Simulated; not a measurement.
# Al_Zn in ZnO (P6_3mc), charge +1, part 2 of 2

One charge state (+1) of a substitutional impurity in ZnO (P6_3mc), run in a cell of 72 host atoms with 1 Zn taken out and 1 Al put in.

Plane-wave PAW DFT, PBE; relaxation and single points of a defect supercell at fixed charge in a uniform background.

So far: Starting point; Relaxation, PBE.

## (3) Single point on the relaxed structure

Level of this step: plane-wave PAW DFT, PBE; single point of a charged defect supercell on the structure relaxed with PBE; PAW set soft_1.

The relaxed structure is kept and the sampling changed to a 2×2×2 shifted mesh. This run also reports how far each state near the gap is spread.

The sampling is now a 2×2×2 shifted mesh.

File qp1.point/input.yaml:

```yaml
crystal:
  checkpoint: "../qp1.relax_smeared.run"
  host: checkpoint
total_charge: 1
basis:
  ecutwfc: 420
  xc_grid: 2
hamiltonian:
  xc: pbe
  pseudopotentials: { kind: paw, paw: { folder: soft_1 } }
kpoints:
  mp_grid: { grid: [2, 2, 2], shift: [0.5, 0.5, 0.5] }
scf:
  occupations: { method: fermi_dirac, width: 0.01 }
  max_iter: 80
output:
  forces: true
  eigenvalues: true
  charged_corrections:
    epsilon: [5.21, 5.21, 5.27]
    static_epsilon: [10.46, 10.46, 11.47]
    defect_position: [0.444444, 0.555556, 0.000729]
  eigenstates: { localisation: true }
  populations: true
  band_densities: [{ bands: [v1, v1] }, { bands: [c1, c1] }]
  write_density: true
  write_potential: true
  volumetric_format: npy
  elf: true
checkpoint:
  read: "../qp1.relax_smeared.run"
  write: "../qp1.point.run"
  compress: false
  write_wavefunctions: false
  write_every: 100000
```

Started as:

```console
$ dft run input.yaml --threads 4 --pin off --max-ram 7536MiB --backend cpu --events-out ev --progress --plain --runs-dir out
```

Numbers of over 12 decimals in the logs are rounded to 6 here.

The program printed:

```text
[...]
crystal.checkpoint: the structure is that of <dir>, a `relax` run, at its step 6: its result, under pbe at a charge of 1 e; 72 atoms read, 0 with a starting moment; crystal.structure_sha256 for this input is
[...]
Crystal: 72 atoms, lattice volume = 887.815 Å³
Basis set: ecut = 420 eV, 17399 PW (Γ), exchange–correlation on 144×144×144 points (8 copies of the dense FFT grid, shifted against one another)
Bands: 391, of which v1, the nominal top of the filled ones, is band 319 counted from 1 (318 counted from 0)
Symmetry: 1 space group operations
[...]
k-points: 4 of 8 (time reversal used)
[...]
SCF iter   9: F=-137156.515079 eV  HF=-137156.515079 eV  |F-HF|=1.36e-8  |Δ(HF+E_count)|=   1.96e-7  Δρ=2.35e-6  dr2=4.27e-8  ethr=1.57e-11  ⟨swp⟩=8.0  Hψ=9432  notcnv=0
SCF 1 converged in 9 iterations: F = -137156.515079 eV  dr2 = 4.27e-8
[...]
SCF converged after 9 iterations
Free energy (F): -137156.515079 eV
[...]
Internal energy: -137156.515079 eV  (E = F + TS)
E sigma→0 (E₀):  -137156.515079 eV
Fermi energy:    7.352179 eV
[...]
--- Forces (eV/Å), atoms counted from 1 ---
  atom   1  Zn    -0.00052019     0.00519654    -0.02160516
  atom   2  Zn     0.00107073     0.00995638    -0.02013189
  [... 6 atoms left out ...]
  atom   9  Zn     0.00931597     0.00635312    -0.02430337
  [... 3 atoms left out ...]
  atom  13  Zn     0.00105355     0.00042541    -0.00274539
  [... 2 atoms left out ...]
  atom  16  O     -0.05076637    -0.03002927    -0.03332111
  [... 16 atoms left out ...]
  atom  33  Zn    -0.01234604     0.00686068    -0.02515402
  atom  34  Al    -0.00014298     0.00041981     0.01173586
  atom  35  O      0.00061840    -0.00037207     0.11293822
  [... 4 atoms left out ...]
  atom  40  O      0.05051944    -0.02852769    -0.03372256
  atom  41  Zn    -0.00057810    -0.01222791    -0.02476078
  [... 3 atoms left out ...]
  atom  45  Zn     0.00004813    -0.00055789    -0.00159299
  [... 2 atoms left out ...]
  atom  48  O      0.00065197     0.05895126    -0.03350900
  [... 24 atoms left out ...]
  max |Σ_I F_I| component: 2.20e-4 eV/Å
[...]
F Makov-Payne    = n/a  (the rows are of the electrons' constant alone; dft place-levels tells what screens the charge)
[...]
--- Band table (eV) ---
[...]
[... further k-points left out ...]
--- Löwdin populations: 72 sites ---
  site symbol       q [e]
     0     Zn     10.5586
     1     Zn     10.5536
  [... 6 atoms left out ...]
     8     Zn     10.5500
  [... 3 atoms left out ...]
    12     Zn     10.5509
  [... 2 atoms left out ...]
    15      O      7.0940
  [... 16 atoms left out ...]
    32     Zn     10.5500
    33     Al      1.9060
    34      O      7.0970
  [... 4 atoms left out ...]
    39      O      7.0941
    40     Zn     10.5500
  [... 3 atoms left out ...]
    44     Zn     10.5509
  [... 2 atoms left out ...]
    47      O      7.0940
  [... 24 atoms left out ...]
  spilling = 0.009159 (of n_electrons = 638.000000)
--- Band densities, each state counted as filled ---
  window                                       electrons  max residual (eV)  cut levels
  bands: [v1, v1]                               2.000000             1.6e-9           0
  bands: [c1, c1]                               2.000000             1.6e-4           0
```

Wall time 2.9 min (4 threads of Arm Neoverse V1, shared host); peak memory 5.6 GiB.

Under PBE at a 2×2×2 shifted mesh the largest force component on this structure is 0.11 eV/Å, so it isn't at rest in these settings.

From eigenstates.tsv, first k-point; energies on the run's zero. The participation number counts the atoms that a state is spread over, of 72; bands count from 0.

```csv
spin,band,energy (eV),occupation,participation,largest share on,share
both,313,6.156,2.00,47.6,O7,0.05
both,314,6.205,2.00,48.5,O44,0.04
both,315,6.222,2.00,44.0,O55,0.04
both,316,6.241,2.00,48.2,O36,0.05
both,317,6.350,2.00,53.3,O23,0.03
both,318,6.426,2.00,49.3,O52,0.04
both,319,8.738,0.00,70.6,O56,0.02
both,320,9.550,0.00,59.4,Zn10,0.03
both,321,9.579,0.00,59.7,Zn33,0.02
both,322,9.840,0.00,69.9,O52,0.02
both,323,10.423,0.00,56.5,O11,0.03
```

Under PBE at the first k-point of a 2×2×2 shifted mesh, the highest filled state is spread over 49 of 72 atoms, and the lowest empty one, 2.31 eV above it, is spread over 71 of 72 atoms.

Valence electrons by atom (Löwdin), nearest atoms first, with the excess over far atoms of the same element, which can also hold differences between inequivalent host sites (the log counts sites from 0):

```csv
atom,distance from the centre (Å),electrons,excess
Al34,0.00,1.906,-
O35,1.81,7.097,-0.165
O48,1.81,7.094,-0.168
O16,1.82,7.094,-0.168
O40,1.82,7.094,-0.168
Zn41,3.25,10.550,-0.008
Zn9,3.25,10.550,-0.008
Zn33,3.25,10.550,-0.008
```

Smooth density of the highest filled band in the ac plane at fractional y = 0.556, through the centre, with atoms of Zn and O and Al within 0.45 Å of it.

Ten steps, logarithmic in the rise over the least value, from '0' (-0.01 × 1e-2 Å⁻³) to '9' (7.83 × 1e-2 Å⁻³), each cell a mean:
```
0135200111000000110014420121
1000000111000000110000000122
0000000000000000000000000111
0000000000000000000000000000
0000000000000000000000000011
1111211110110111111121121121
2467641001356642001357763100
2578742001477752001368863100
1332321001232321000233332000
0000000000000000000000000000
0134310000123320000124421000
1489731111269841111269962121
2368622332157621232147841343
2000012442100001343100001344
1000001221000001222100001222
0000000000000000000000000000
0000000000000000000000000000
0110110000000000000010010011
1356531000111210000246652000
2478741000256631001367863100
1232321000233421000132231000
0000000000010010000000000000
0011100000000000000011100000
0156410000000000000036630000
```
Columns run along a (9.8 Å), rows up along c (10.6 Å). Atoms in or near the plane, at fractional coordinates: Zn at (0.11, 0.00), O at (0.11, 0.19), Zn at (0.11, 0.50), O at (0.11, 0.69), Al at (0.44, 0.00), O at (0.44, 0.17), Zn at (0.44, 0.50), O at (0.44, 0.69), Zn at (0.78, 0.00), O at (0.78, 0.19), Zn at (0.78, 0.50), O at (0.78, 0.69).

Smooth density of the lowest empty band in the ac plane at fractional y = 0.556, through the centre, with atoms of Zn and O and Al within 0.45 Å of it.

Ten steps, logarithmic in the rise over the least value, from '_' (0.06 × 1e-2 Å⁻³) to '@' (3.49 × 1e-2 Å⁻³), each cell a mean:
```
::----==----::__....::......::......__::--====----..____
..--======--..__....::------::......__::========::..____
::--======--::..__..::--------::..__..::--======::......
--------------------------------------------------------
--::....::--========--......::--======--::....::--======
::..--==--..--====--..::==--..::======::::====::::--====
..==%%@@##--..----::::##@@%%==..--==::..**@@@@**..::----
__++%%@@%%==..::--..--##@@@@++..::--::..##@@@@**::::--::
..::++**++....::::....==**++::..::--::..--****--..::--::
--::....::::--------::::....::----------::....::--------
----------====------==------====------==--------==------
----==**==----::::------**++----::::::----++**----::..::
..::--==--::..____..::::==--::::____..::::====::::..____
__::------::..______::--------..______..--------::______
..::------::..____..::--====--::..____::--------::..____
--------------------------------------------------------
--::......::--======--::::::--========--::....::--======
--..--==::..--======::______..--======::..----..::--====
..==##%%##--::--==::__++####::..--==--..**%%%%**..::----
__++%%@@%%==..----..--%%@@@@++__::--::..##@@@@##::..--::
..::++##++....::::....++####--__::::::__==****==..::--::
::::......::------::..::::::..::::----::::....::::------
----::::--==----::----::....::--------==--::::--==------
----==**====--::..::::..__..::::::..::----++**------::::
```
Columns run along a (9.8 Å), rows up along c (10.6 Å). Atoms in or near the plane, at fractional coordinates: Zn at (0.11, 0.00), O at (0.11, 0.19), Zn at (0.11, 0.50), O at (0.11, 0.69), Al at (0.44, 0.00), O at (0.44, 0.17), Zn at (0.44, 0.50), O at (0.44, 0.69), Zn at (0.78, 0.00), O at (0.78, 0.19), Zn at (0.78, 0.50), O at (0.78, 0.69).

ELF in the ac plane at fractional y = 0.556, through the centre, with atoms of Zn and O and Al within 0.45 Å of it. It is the smooth field of the valence electrons, not physical close to the nuclei.

Values, 13 rows by 16 columns, each cell a mean:
```
0.17 0.07 0.08 0.21 0.60 0.65 0.21 0.05 0.46 0.67 0.43 0.11 0.07 0.10 0.32 0.50
0.13 0.08 0.08 0.13 0.32 0.29 0.11 0.07 0.19 0.34 0.24 0.08 0.08 0.08 0.21 0.29
0.13 0.32 0.31 0.13 0.13 0.12 0.25 0.33 0.17 0.12 0.12 0.20 0.35 0.23 0.12 0.13
0.45 0.70 0.71 0.40 0.13 0.27 0.73 0.66 0.58 0.14 0.17 0.65 0.65 0.71 0.22 0.13
0.44 0.69 0.69 0.39 0.08 0.28 0.68 0.68 0.56 0.11 0.15 0.60 0.68 0.65 0.21 0.08
0.12 0.13 0.13 0.12 0.07 0.10 0.14 0.13 0.14 0.07 0.08 0.14 0.12 0.14 0.09 0.07
0.13 0.02 0.03 0.16 0.35 0.19 0.05 0.01 0.11 0.30 0.26 0.09 0.01 0.07 0.23 0.36
0.18 0.12 0.12 0.23 0.49 0.30 0.12 0.12 0.16 0.45 0.40 0.13 0.12 0.12 0.33 0.47
0.08 0.08 0.07 0.09 0.16 0.11 0.05 0.05 0.07 0.15 0.14 0.07 0.08 0.07 0.12 0.15
0.27 0.63 0.61 0.24 0.15 0.14 0.42 0.52 0.26 0.14 0.14 0.43 0.65 0.51 0.16 0.14
0.55 0.67 0.69 0.47 0.11 0.34 0.74 0.61 0.66 0.14 0.18 0.71 0.59 0.74 0.27 0.11
0.24 0.45 0.44 0.21 0.05 0.24 0.71 0.79 0.52 0.09 0.09 0.34 0.47 0.38 0.12 0.05
0.12 0.03 0.05 0.13 0.26 0.30 0.11 0.13 0.19 0.32 0.18 0.10 0.02 0.08 0.14 0.17
```
Columns run along a (9.8 Å), rows up along c (10.6 Å). Atoms in or near the plane, at fractional coordinates: Zn at (0.11, 0.00), O at (0.11, 0.19), Zn at (0.11, 0.50), O at (0.11, 0.69), Al at (0.44, 0.00), O at (0.44, 0.17), Zn at (0.44, 0.50), O at (0.44, 0.69), Zn at (0.78, 0.00), O at (0.78, 0.19), Zn at (0.78, 0.50), O at (0.78, 0.69).

From the caveats of place-levels on the PBE run of this state at a 2×2×2 shifted mesh, each cut to its opening words:

- charge +1: it parts from the run at its places by a charge that spreads by about 4.1 Å along one vector (1.5 Å or more is wide), by its potential at epsilon [5.21, 5.21, [...]

## (4) Outcome

```yaml
charge: +1
total_moment: none, the run has no spin polarisation
energy_gained_in_the_first_finished_relaxation_of_this_state_as_set_up: 1.62 eV, from the randomly displaced start
largest_displacement_from_the_ideal_sites: 0.19 Å
neighbours_of_al34: O 1.81, O 1.81, O 1.81, O 1.81, Zn 3.25, Zn 3.25, Zn 3.25, Zn 3.25, Zn 3.25, Zn 3.25, O 3.29, Zn 3.29, Zn 3.29, Zn 3.29 Å
move_of_al34_off_its_site: 0.00 Å
highest_filled_state_at_the_first_k_point: spread over 49 of 72 atoms
lowest_empty_state_at_the_first_k_point: 2.31 eV above it, spread over 71 of 72 atoms
```

At charge +1 the cell relaxes by 1.62 eV from its start (a figure that depends in part on that start) in its first finished relaxation; after the last one (PBE) atoms stand up to 0.19 Å from the ideal sites; at the first k-point the highest filled state is spread over 49 of 72 atoms and the lowest empty one lies 2.31 eV above it. place-levels (PBE) holds charge +1 at 0 μB (lowest) and 2 μB (1.87 eV over the lowest). The energy fell by 1.617 eV from the randomly displaced start; against the sites as typed, O35 ends farthest off, by 0.19 Å, once the mean shift is taken out. Against a neutral run at the same places, place-levels reads the difference in charge as wide (4.12 Å where it is widest against the cell, wide from 1.48 Å); the carrier so read can be that of either run. What this leaves open: PBE makes the gap too small and tends to spread out bound carriers; force components of up to 0.11 eV/Å remain in a run at the final settings.

[Logs are printed without paths, hosts, clocks, repeated set-up lines and the standing remarks that a program may print on its own settings, such as how far it seeks lower states.]

[Hosts, paths, dates, database ids (printed as entryN), source tags and the programs' standing remarks are cut or masked in the printed files.]

[A defect's name tells the site on which it was built; relaxed atoms can leave that site.]

[For some hosts the program warned that the k-mesh of the response run may be too coarse for force constants and the static dielectric constant; such warnings are not shown here.]
